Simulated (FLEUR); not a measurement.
# Collinear magnetic orders of EuSe with FLEUR

A self-consistent run ends on one state, which hangs on the start. Several orders of EuSe are started in FLEUR and their energies compared.

Calculated with FLEUR MaX-R8.1; LDA (VWN) with U = 4.02 eV, J = 0.7 eV on Eu f; all-electron FLAPW, Dirac cores, scalar-relativistic bands.

Most raw output is cut from this account.

### Step 1. Starting point

It takes space group Fm-3m (No. 225, cubic). Conventional cell: a = 6.191 Å, b = 6.191 Å, c = 6.191 Å, α = 90.00°, β = 90.00°, γ = 90.00°. Nearest to Eu lie 6 Se at 3.10 Å. Nearest to Se lie 6 Eu at 3.10 Å. Farther neighbours and most contacts between anions are not listed.

### Step 2. Order 1, typed as ferro +

The parallel start comes first: it shows whether parallel moments hold. The U counters the self-interaction that shrinks the moments of a localised shell.

The file n_mmp_mat seeds the f occupations with whole cubic orbitals by Hund's first rule, so that the U acts from the first pass. inpgen writes inp.xml from crystal.txt; cutoffs, mixing, functional, smearing and local orbitals are then set in the file. The k list default-1 (kpts.xml, not shown) is a Γ-centred 6×6×6 mesh; where the ranks do not divide the number of points, some are split in two of half the weight.

The input, inp.xml:

```
<?xml version="1.0" encoding="UTF-8" standalone="no"?>
<fleurInput fleurInputVersion="0.39">
   <comment>
      EuSe
   </comment>
   <calculationSetup>
      <cutoffs Kmax="3.6" Gmax="10.8" GmaxXC="10.8" numbands="0"/>
      <scfLoop itmax="130" minDistance="0.0001" maxIterBroyd="15" imix="Anderson" alpha="0.05" precondParam="0.0" spinf="2.0" sdNocoIR="T"/>
      <coreElectrons ctail="T" frcor="F" kcrel="0" coretail_lmax="0"/>
      <xcFunctional name="vwn" relativisticCorrections="F"/>
      <magnetism jspins="2"/>
      <soc l_soc="F" theta="0.0" phi="0.0" spav="F"/>
      <expertModes spex="0" secvar="F"/>
      <geometryOptimization l_f="F" forcealpha="1.0" forcemix="BFGS" epsdisp="0.00001" epsforce="0.00001"/>
      <ldaU l_linMix="F" mixParam="0.05" spinf="1.0"/>
   </calculationSetup>
   <cell>
      <bzIntegration valenceElectrons="33.0" mode="hist" fermiSmearingEnergy="0.00293995">
         <kPointListSelection listName="default-1"/>
         <xi:include xmlns:xi="http://www.w3.org/2001/XInclude" href="kpts.xml"> </xi:include>
      </bzIntegration>
      <xi:include xmlns:xi="http://www.w3.org/2001/XInclude" href="sym.xml"> </xi:include>
      <bulkLattice scale="1.0">
         <bravaisMatrix>
            <row-1>    0.0000000000000000     5.8496472186992996     5.8496472186992996</row-1>
            <row-2>    5.8496472186992996     0.0000000000000000     5.8496472186992996</row-2>
            <row-3>    5.8496472186992996     5.8496472186992996     0.0000000000000000</row-3>
         </bravaisMatrix>
      </bulkLattice>
   </cell>
   <atomSpecies>
      <species name="Europium (7.000" element="Eu" atomicNumber="63">
         <mtSphere radius="2.8" gridPoints="925" logIncrement="0.014"/>
         <atomicCutoffs lmax="10" lnonsphr="8"/>
         <electronConfig flipSpins="F">
            <coreConfig>(1s1/2) (2s1/2) (2p1/2) (2p3/2) (3s1/2) (3p1/2) (3p3/2) (4s1/2) (3d3/2) (3d5/2) (4p1/2) (4p3/2) (4d3/2) (4d5/2)</coreConfig>
            <valenceConfig>(5s1/2) (5p1/2) (5p3/2) (6s1/2) (4f5/2) (4f7/2)</valenceConfig>
            <stateOccupation state="(4f5/2)" spinUp="3.0" spinDown="0.0"/>
            <stateOccupation state="(4f7/2)" spinUp="4.0" spinDown="0.0"/>
         </electronConfig>
         <energyParameters s="6" p="6" d="5" f="4"/>
         <ldaU l="3" U="4.02" J="0.7" l_amf="F"/>
         <lo type="SCLO" l="0" n="5" eDeriv="0"/>
         <lo type="SCLO" l="1" n="5" eDeriv="0"/>
      </species>
      <species name="Selenium (Se)" element="Se" atomicNumber="34">
         <mtSphere radius="2.8" gridPoints="925" logIncrement="0.014"/>
         <atomicCutoffs lmax="10" lnonsphr="8"/>
         <electronConfig flipSpins="F">
            <coreConfig>(1s1/2) (2s1/2) (2p1/2) (2p3/2) (3s1/2) (3p1/2) (3p3/2)</coreConfig>
            <valenceConfig>(4s1/2) (3d3/2) (3d5/2) (4p1/2) (4p3/2)</valenceConfig>
            <stateOccupation state="(4p1/2)" spinUp="0.666667" spinDown="0.666667"/>
            <stateOccupation state="(4p3/2)" spinUp="1.333333" spinDown="1.333333"/>
         </electronConfig>
         <energyParameters s="4" p="4" d="3" f="4"/>
      </species>
   </atomSpecies>
   <atomGroups>
      <atomGroup species="Europium (7.000">
         <relPos label="                   1">.0000000000 .0000000000 .0000000000</relPos>
         <force calculate="T" relaxXYZ="TTT"/>
      </atomGroup>
      <atomGroup species="Selenium (Se)">
         <relPos label="                   2">1.000/2.000 1.000/2.000 1.000/2.000</relPos>
         <force calculate="T" relaxXYZ="TTT"/>
      </atomGroup>
   </atomGroups>
   <output dos="F" band="F" slice="F">
      <bandDOS minEnergy="-.5*Htr" maxEnergy="0.5*Htr" sigma="0.015" storeEVData="T"/>
      <plotting iplot="0" polar="F">
         <plot TwoD="T" vec1="  1.0  0.0  0.0" vec2="  0.0  1.0  0.0" vec3="  0.0  0.0  1.0" zero="  0.0  0.0  0.0" file="plot"/>
      </plotting>
      <moessbauerParams electricFieldGradient="F" isomerShift="F" coreHyperfine="F" valenceHyperfine="F"/>
   </output>
</fleurInput>
```

The input, crystal.txt:

```
EuSe
&input film=F cartesian=F /
0.00000000000  3.09550000000  3.09550000000
3.09550000000  0.00000000000  3.09550000000
3.09550000000  3.09550000000  0.00000000000
1.8897261246
1.0 1.0 1.0

2
63 0.00000000000  0.00000000000  0.00000000000 : 7.000
34 0.50000000000  0.50000000000  0.50000000000

&kpt div1=6 div2=6 div3=6 gamma=T /
```

Launch:

```bash
$ OMP_NUM_THREADS=1 inpgen -f crystal.txt > inpgen.log  # inp.xml is then edited as shown
$ OMP_NUM_THREADS=1 mpirun -n 4 fleur_MPI > fleur.log
```

Wall time 7.7 s (4 MPI ranks of Intel Xeon 6975P-C (Granite Rapids), shared host); peak memory 0.24 GiB; 30 s of CPU time.

This step gave:

| Item | Value |
| --- | --- |
| free energy | -361159.2593 eV |
| program's band gap on this mesh (in a metal only a level spacing) | 0.6621 eV |
| magnetization | 7 μB |
| final state | ferromagnetic, with opposed induced moments |
| largest moment | 6.938 μB |

After 15 cycles the largest moment stands at 6.94 μB.

### Step 3. Start 2: antiferro q=(0,0,1/2) +-

Another pattern of signs weighs the neighbour shells otherwise.

The cell is doubled to 4 atoms to hold this order. The mesh is halved along the doubled vector, so that both cells sample the same points. The k list default-1 (kpts.xml, not shown) is a Γ-centred 6×6×3 mesh.

Changes to inp.xml since step 2:

```diff
@@ -17,3 +17,3 @@
    <cell>
-      <bzIntegration valenceElectrons="33.0" mode="hist" fermiSmearingEnergy="0.00293995">
+      <bzIntegration valenceElectrons="66.0" mode="hist" fermiSmearingEnergy="0.00293995">
          <kPointListSelection listName="default-1"/>
@@ -26,3 +26,3 @@
             <row-2>    5.8496472186992996     0.0000000000000000     5.8496472186992996</row-2>
-            <row-3>    5.8496472186992996     5.8496472186992996     0.0000000000000000</row-3>
+            <row-3>   11.6992944373985992    11.6992944373985992     0.0000000000000000</row-3>
          </bravaisMatrix>
@@ -39,2 +39,16 @@
             <stateOccupation state="(4f7/2)" spinUp="4.0" spinDown="0.0"/>
+         </electronConfig>
+         <energyParameters s="6" p="6" d="5" f="4"/>
+         <ldaU l="3" U="4.02" J="0.7" l_amf="F"/>
+         <lo type="SCLO" l="0" n="5" eDeriv="0"/>
+         <lo type="SCLO" l="1" n="5" eDeriv="0"/>
+      </species>
+      <species name="Europium (-7.000" element="Eu" atomicNumber="63">
+         <mtSphere radius="2.8" gridPoints="925" logIncrement="0.014"/>
+         <atomicCutoffs lmax="10" lnonsphr="8"/>
+         <electronConfig flipSpins="F">
+            <coreConfig>(1s1/2) (2s1/2) (2p1/2) (2p3/2) (3s1/2) (3p1/2) (3p3/2) (4s1/2) (3d3/2) (3d5/2) (4p1/2) (4p3/2) (4d3/2) (4d5/2)</coreConfig>
+            <valenceConfig>(5s1/2) (5p1/2) (5p3/2) (6s1/2) (4f5/2) (4f7/2)</valenceConfig>
+            <stateOccupation state="(4f5/2)" spinUp="0.0" spinDown="3.0"/>
+            <stateOccupation state="(4f7/2)" spinUp="0.0" spinDown="4.0"/>
          </electronConfig>
@@ -62,4 +76,9 @@
       </atomGroup>
+      <atomGroup species="Europium (-7.000">
+         <relPos label="                   2">.0000000000 .0000000000 1.000/2.000</relPos>
+         <force calculate="T" relaxXYZ="TTT"/>
+      </atomGroup>
       <atomGroup species="Selenium (Se)">
-         <relPos label="                   2">1.000/2.000 1.000/2.000 1.000/2.000</relPos>
+         <relPos label="                   3">1.000/2.000 1.000/2.000 1.000/4.000</relPos>
+         <relPos label="                   4">1.000/2.000 1.000/2.000 -1.000/4.000</relPos>
          <force calculate="T" relaxXYZ="TTT"/>
```

The input, crystal.txt:

```
EuSe
&input film=F cartesian=F /
0.00000000000  3.09550000000  3.09550000000
3.09550000000  0.00000000000  3.09550000000
6.19100000000  6.19100000000  0.00000000000
1.8897261246
1.0 1.0 1.0

4
63 0.00000000000  0.00000000000  0.00000000000 : 7.000
63 0.00000000000  0.00000000000  0.50000000000 : -7.000
34 0.50000000000  0.50000000000  0.25000000000
34 0.50000000000  0.50000000000  0.75000000000

&kpt div1=6 div2=6 div3=3 gamma=T /
```

The job ended after 44 s (4 MPI ranks; peak memory 0.54 GiB; 2.9 min of CPU time).

Spin moment in the muffin-tin sphere by atom:

| atom | spin moment in the muffin-tin sphere (μB) |
| --- | --- |
| Eu1 | 6.94 |
| Eu2 | -6.94 |
| Se3 | 0.00 |
| Se4 | 0.00 |

This step gave:

```yaml
free_energy: -722318.5155 eV
program_s_band_gap_on_this_mesh_in_a_metal_only_a_level_spacing: 1.083 eV
magnetization: 0 μB
final_state: antiferromagnetic
```

It lies 1.53 meV a seeded atom over the first start, and its largest moment is 6.94 μB against 6.94 μB.

### Step 4. Start 3: antiferro q=(0,1/2,1/2) +-

Reversing part of the moments tests the sign of the couplings between them.

This order needs a doubled cell of 4 atoms. The mesh is halved along the doubled vector, so that both cells sample the same points. The k list default-1 (kpts.xml, not shown) is a Γ-centred 6×3×6 mesh.

Changes to inp.xml since step 3:

```diff
@@ -25,4 +25,4 @@
             <row-1>    0.0000000000000000     5.8496472186992996     5.8496472186992996</row-1>
-            <row-2>    5.8496472186992996     0.0000000000000000     5.8496472186992996</row-2>
-            <row-3>   11.6992944373985992    11.6992944373985992     0.0000000000000000</row-3>
+            <row-2>   11.6992944373985992     0.0000000000000000    11.6992944373985992</row-2>
+            <row-3>   11.6992944373985992     5.8496472186992996     5.8496472186992996</row-3>
          </bravaisMatrix>
@@ -77,3 +77,3 @@
       <atomGroup species="Europium (-7.000">
-         <relPos label="                   2">.0000000000 .0000000000 1.000/2.000</relPos>
+         <relPos label="                   2">.0000000000 1.000/2.000 .0000000000</relPos>
          <force calculate="T" relaxXYZ="TTT"/>
@@ -81,4 +81,7 @@
       <atomGroup species="Selenium (Se)">
-         <relPos label="                   3">1.000/2.000 1.000/2.000 1.000/4.000</relPos>
-         <relPos label="                   4">1.000/2.000 1.000/2.000 -1.000/4.000</relPos>
+         <relPos label="                   3">1.000/2.000 .0000000000 1.000/2.000</relPos>
+         <force calculate="T" relaxXYZ="TTT"/>
+      </atomGroup>
+      <atomGroup species="Selenium (Se)">
+         <relPos label="                   4">1.000/2.000 1.000/2.000 1.000/2.000</relPos>
          <force calculate="T" relaxXYZ="TTT"/>
```

The input, crystal.txt:

```
EuSe
&input film=F cartesian=F /
0.00000000000  3.09550000000  3.09550000000
6.19100000000  0.00000000000  6.19100000000
6.19100000000  3.09550000000  3.09550000000
1.8897261246
1.0 1.0 1.0

4
63 0.00000000000  0.00000000000  0.00000000000 : 7.000
63 0.00000000000  0.50000000000  0.00000000000 : -7.000
34 0.50000000000  0.00000000000  0.50000000000
34 0.50000000000  0.50000000000  0.50000000000

&kpt div1=6 div2=3 div3=6 gamma=T /
```

Elapsed: 48 s, on 4 MPI ranks; peak memory 0.53 GiB.

Spin moment in the muffin-tin sphere by atom:

| atom | spin moment in the muffin-tin sphere (μB) |
| --- | --- |
| Eu1 | 6.93 |
| Eu2 | -6.93 |
| Se3 | 0.02 |
| Se4 | -0.02 |

This step gave:

```
free energy                                                       : -722318.5085 eV
program's band gap on this mesh (in a metal only a level spacing) : 1.008 eV
magnetization                                                     : 0 μB
final state                                                       : antiferromagnetic
```

It lies 5.05 meV a seeded atom over the first start, and its largest moment is 6.93 μB against 6.94 μB.

### Step 5. Energies of the orders

Free energies are divided by the number of seeded atoms, so that cells of unlike size compare. Wavevectors q in the names are fractions of the primitive cell's reciprocal vectors.

Orders:

| start | final state | typed order kept | energy over the lowest (meV a seeded atom) | largest sphere moment (μB) | net moment (μB a primitive cell) | mesh matched | CPU time (s) |
| --- | --- | --- | --- | --- | --- | --- | --- |
| ferro + | ferromagnetic, with opposed induced moments | yes | 0 | 6.938 | 7 | yes | 29.96 |
| antiferro q=(0,0,1/2) +- | antiferromagnetic | yes | 1.529 | 6.943 | 0 | yes | 173.3 |
| antiferro q=(0,1/2,1/2) +- | antiferromagnetic | yes | 5.046 | 6.934 | 0 | yes | 189.9 |

### Step 6. Summary of results

```yaml
lowest_state_found: ferromagnetic (typed ferro +)
largest_site_spin_moment: 6.94 μB
next_finished_state: antiferromagnetic, 1.53 meV a seeded atom higher
```

What this shows: The lowest state found is ferromagnetic, reached from the start ferro +, with moments up to 6.94 μB. The two lowest states lie so close that the mesh, the functional or spin–orbit coupling could swap them. This is the lowest of 3 finished starts, no proof of the ground state. The f shell is half filled, so the spin-only picture is fair.

[Logs and program files are shortened in this print: banners, set-up blocks, solver, clock and traceback lines can be left out without a mark of their own.]

[Logs are printed without paths, hosts, clocks, repeated set-up lines and the standing remarks that a program may print on its own settings, such as how far it seeks lower states.]

[Hosts, paths, dates, database ids (printed as entryN), source tags and the programs' standing remarks are cut or masked in the printed files.]

[Where a cell is said to come from a database of computed structures, the database is the Materials Project.]
